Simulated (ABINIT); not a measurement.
Planning a run of ABINIT 10.8.3 on SbSI (Pna2_1). The input:

```
acell 3*1.0 Angstrom
rprim 
  9.150549000000 0.000000000000 0.000000000000
  0.000000000000 10.702902000000 0.000000000000
  0.000000000000 0.000000000000 4.143220000000
ntypat 3
znucl 51 16 53
natom 12
typat 1 1 1 1 2 2 2 2 3 3 3 3
xred 
  0.604376000000 0.377816000000 0.281016000000
  0.395624000000 0.622184000000 0.781016000000
  0.895624000000 0.877816000000 0.781016000000
  0.104376000000 0.122184000000 0.281016000000
  0.350023000000 0.459803000000 0.267326000000
  0.649977000000 0.540197000000 0.767326000000
  0.149977000000 0.959803000000 0.767326000000
  0.850023000000 0.040197000000 0.267326000000
  0.009848000000 0.682230000000 0.260958000000
  0.990152000000 0.317770000000 0.760958000000
  0.490152000000 0.182230000000 0.760958000000
  0.509848000000 0.817770000000 0.260958000000
pp_dirpath "pseudos"
pseudos "Sb.upf, S.upf, I.upf"
ecut 40
ngkpt 1 1 2
nshiftk 1
shiftk 0 0 0
kptopt 1
chksymbreak 0
istwfk *1
occopt 1
irdwfk 1
optdriver 3
nband 228
ecuteps 3.2
inclvkb 2
awtr 1
symchi 1
indata_prefix "in"
outdata_prefix "out"
tmpdata_prefix "tmp"
```

```sh
OMP_NUM_THREADS=1 mpirun -n 4 abinit run.abi > log
```

**Question.** Estimate wall time and host memory on 4 MPI ranks of Arm Neoverse V1, shared host.

It took 6.7 min; on shared hardware allow 3.4 min to 13 min. Peak host memory was 5.5 GiB.

[Paths, hosts, dates, memory and timing lines, banners, echoed tables and standing remarks are left out of the program output.]

[Logs are printed without paths, hosts, clocks, repeated set-up lines and the standing remarks that a program may print on its own settings, such as how far it seeks lower states.]

[Runs of the session that timed out or met a known fault of the program may be left out.]

[Hosts, paths, dates, database ids (printed as entryN), source tags and the programs' standing remarks are cut or masked in the printed files.]

[G0W0 gaps are taken among the corrected bands and points alone; a level outside them can change the order at an edge.]

[Where the unnamed code stands beside ABINIT at settings called matched, ABINIT's density can come from a denser mesh and the files from another edition; pairs whose starting gaps differed by over 0.03 eV were left out, so agreement reads better than it is.]
